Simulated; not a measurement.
# FeH2SO (model structure): convergence and level of theory in optics, part 2 of 2

Settings are changed, step by step, from a base run on FeH2SO (model structure). The structure is a model built here, which may or may not match a known phase.

DFT, PBE+U, plane-wave PAW, default files, scalar-relativistic, independent-particle optical response without local fields.

So far. Step 4 (Biaxial strain, x -2.0 %, y -2.0 %): The static polarisability goes from 1.09 to 1.10 Å, the least direct gap goes from 2.81 to 2.72 eV, the onset goes from 4.04 to 4.03 eV and the strongest peak goes from 10.6 to 10.7 eV, at about the same cost. Step 5 (Spin-orbit coupling): The static polarisability stays at 1.09 Å and the least direct gap stays at 2.81 eV, at 5.5 times the base run's time.

## Step 7: Sum at the mesh points, 10×9×1 (continued)

The absorbance of the free sheet, E ∥ x has structure finer than the step of the table below, so its rows give means over 0.5 eV, whole bins alone (the curve runs from 0 to 15 eV). Peaks (eV: height): base run 6.25: 6.80, 7.70: 8.04, 9.15: 8.44, 10.60: 9.69; sum at the mesh points, 10×9×1 6.15: 7.54, 6.95: 7.85, 7.75: 7.82, 8.90: 8.44, 9.65: 9.16, 10.55: 10.0, 10.95: 9.57.

The runs together, line E ∥ x. Table of absorbance of the free sheet, E ∥ x by photon energy; means over each step:

```
photon energy (eV)  base run (%)  sum at the mesh points, 10×9×1 (%)
               2.0             0                                   0
               2.5       0.00196                             0.00475
               3.0         0.190                               0.181
               3.5         0.382                               0.379
               4.0         0.651                               0.638
               4.5          1.80                                1.82
               5.0          2.84                                2.95
               5.5          4.78                                4.58
               6.0          6.33                                6.42
               6.5          5.83                                5.82
               7.0          6.51                                6.55
               7.5          7.17                                7.05
               8.0          6.85                                6.85
               8.5          6.36                                6.26
               9.0          7.52                                7.64
               9.5          7.93                                8.14
              10.0          8.46                                8.09
              10.5          9.22                                9.31
              11.0          8.85                                9.06
              11.5          7.08                                6.97
              12.0          5.77                                5.79
              12.5          4.81                                4.81
              13.0          3.88                                3.86
              13.5          3.31                                3.29
              14.0          3.23                                3.24
              14.5          3.07                                3.09
```

The static polarisability stays at 1.09 Å and the least direct gap stays at 2.81 eV, in 53 % of the base run's time.

## Step 8: Line width, 0.2 eV

Only the lines' width or shape changes, not the transitions.

Input file input.yaml:

```yaml
crystal:
  lattice:
    - [3.5329770802, -0.7648375477, 0.0]
    - [1.1147348591, 3.8712205316, 0.0]
    - [0.0, 0.0, 32.5561320781]
  atoms:
    - { symbol: Fe, position: [0.1144060241, 0.530721124, 0.3022003295], spin: 3.0 }
    - { symbol: S, position: [0.0554769945, 0.0309075787, 0.3434832755] }
    - { symbol: O, position: [0.6100189193, 0.531030353, 0.2723952821] }
    - { symbol: H, position: [0.3917767581, 1.0121850224, 0.3623329881] }
    - { symbol: H, position: [0.6216125841, 0.3568672019, 0.2517499424] }
  periodic: [true, true, false]
magnetization:
  spin_polarized: true
kpoints:
  mp_grid: { grid: [7, 7, 1] }
scf:
  occupations: { method: gaussian, width: 0.02 }
hamiltonian:
  xc: pbe
  pseudopotentials: { kind: paw }
  hubbard: [{ species: Fe, l: d, u_eff: 5.3 }]
output:
  optics:
    e_range: [0, 15]
    de: 0.05
    sigma: 0.2
    nscf_kmesh: { grid: [10, 10, 1] }
    bands: { spectra_wanted_up_to: 15 }
```

On the command line:

```console
$ dft run input.yaml --threads 4 --pin off --max-ram 8192MiB --backend cpu --events-out ev --progress --plain --runs-dir out
```

It took 2.7 min on 4 threads of Intel Xeon 6975P-C (Granite Rapids), shared host; peak memory 3.6 GiB; 9.6 min of CPU time.

Numbers from this step:

* onset (0.5 % absorbance, or the direct gap if higher): 3.954 eV
* strongest absorbance peak: 10.60 eV
* peak absorbance: 9.317 %
* bands summed: 94
* spectra valid up to: 20.15 eV
* program's estimate of the k-sum error in Im epsilon: 0.8 %
* electrons in the f-sum: 14.32

The absorbance of the free sheet, E ∥ x has structure finer than the step of the table below, so its rows give means over 0.5 eV, whole bins alone (the curve runs from 0 to 15 eV). Peaks (eV: height): base run 6.25: 6.80, 7.70: 8.04, 9.15: 8.44, 10.60: 9.69; line width, 0.2 eV 7.70: 7.60, 10.60: 9.32.

The runs together, line E ∥ x. Table of absorbance of the free sheet, E ∥ x by photon energy; means over each step:

```
photon energy (eV)  base run (%)  line width, 0.2 eV (%)
               2.0             0                       0
               2.5       0.00196                 0.00842
               3.0         0.190                   0.185
               3.5         0.382                   0.375
               4.0         0.651                   0.700
               4.5          1.80                    1.78
               5.0          2.84                    2.84
               5.5          4.78                    4.80
               6.0          6.33                    6.23
               6.5          5.83                    5.91
               7.0          6.51                    6.45
               7.5          7.17                    7.13
               8.0          6.85                    6.85
               8.5          6.36                    6.43
               9.0          7.52                    7.43
               9.5          7.93                    7.97
              10.0          8.46                    8.50
              10.5          9.22                    9.14
              11.0          8.85                    8.83
              11.5          7.08                    7.12
              12.0          5.77                    5.79
              12.5          4.81                    4.80
              13.0          3.88                    3.88
              13.5          3.31                    3.33
              14.0          3.23                    3.24
              14.5          3.07                    3.07
```

The static polarisability stays at 1.09 Å, the least direct gap stays at 2.81 eV, the onset goes from 4.04 to 3.95 eV and the strongest peak stays at 10.6 eV, at about the same cost.

## Step 9: Runs side by side

Missteps, static runs and runs along another axis are left out of this table.

Times are for 4 threads of Intel Xeon 6975P-C (Granite Rapids), shared host. The runs compared:

```
no.                                               run  static polarisability along x (Å)  least direct gap on the mesh (eV)     time  memory (GiB)
  1                                          spectrum                              1.087                              2.815  2.9 min           3.7
  2                biaxial strain, x -2.0 %, y -2.0 %                              1.104                              2.715  2.8 min           3.6
  3             spin-orbit coupling (k not converged)                              1.087                              2.813   16 min           7.2
  4  sum at the mesh points, 10×9×1 (k not converged)                              1.087                              2.815     92 s           3.3
  5                                line width, 0.2 eV                              1.087                              2.815  2.7 min           3.6
```

## Step 10: Outcome

| Quantity | Value |
| --- | --- |
| static polarisability along x | 1.09 Å |
| onset (0.5 % absorbance, or the direct gap if higher) | 4.04 eV |
| strongest absorbance peak | 10.6 eV |
| peak absorbance | 9.70 % |

**Reading.** The static polarisability, missteps apart, moves most in “biaxial strain, x -2.0 %, y -2.0 %” (+2 %). It changes by under 1 % in “line width, 0.2 eV”, “spin-orbit coupling” and “sum at the mesh points, 10×9×1”. The absorbance passes 0.5 % only at 4.04 eV, 1.22 eV above the least direct gap: the lowest transitions are weak or forbidden for this polarisation, or few states take part. Across the runs of step 9 the static polarisability along x runs from 1.087 Å (spectrum) to 1.104 Å (biaxial strain, x -2.0 %, y -2.0 %), while the wall time spans a factor of 10. Excitons and phonon-assisted transitions are missing, and so are local fields. In the base run ε includes the program's bounded estimate of what the bands above those summed add. The magnetic state comes from one start and need not be the lowest. In the base run the cell is 32.6 Å high, and the in-plane polarisability is (ε − 1) times that height over 4π; a run in another cell uses its own height.

[Logs are printed without paths, hosts, clocks, repeated set-up lines and the standing remarks that a program may print on its own settings, such as how far it seeks lower states.]

[Hosts, paths, dates, database ids (printed as entryN), source tags and the programs' standing remarks are cut or masked in the printed files.]
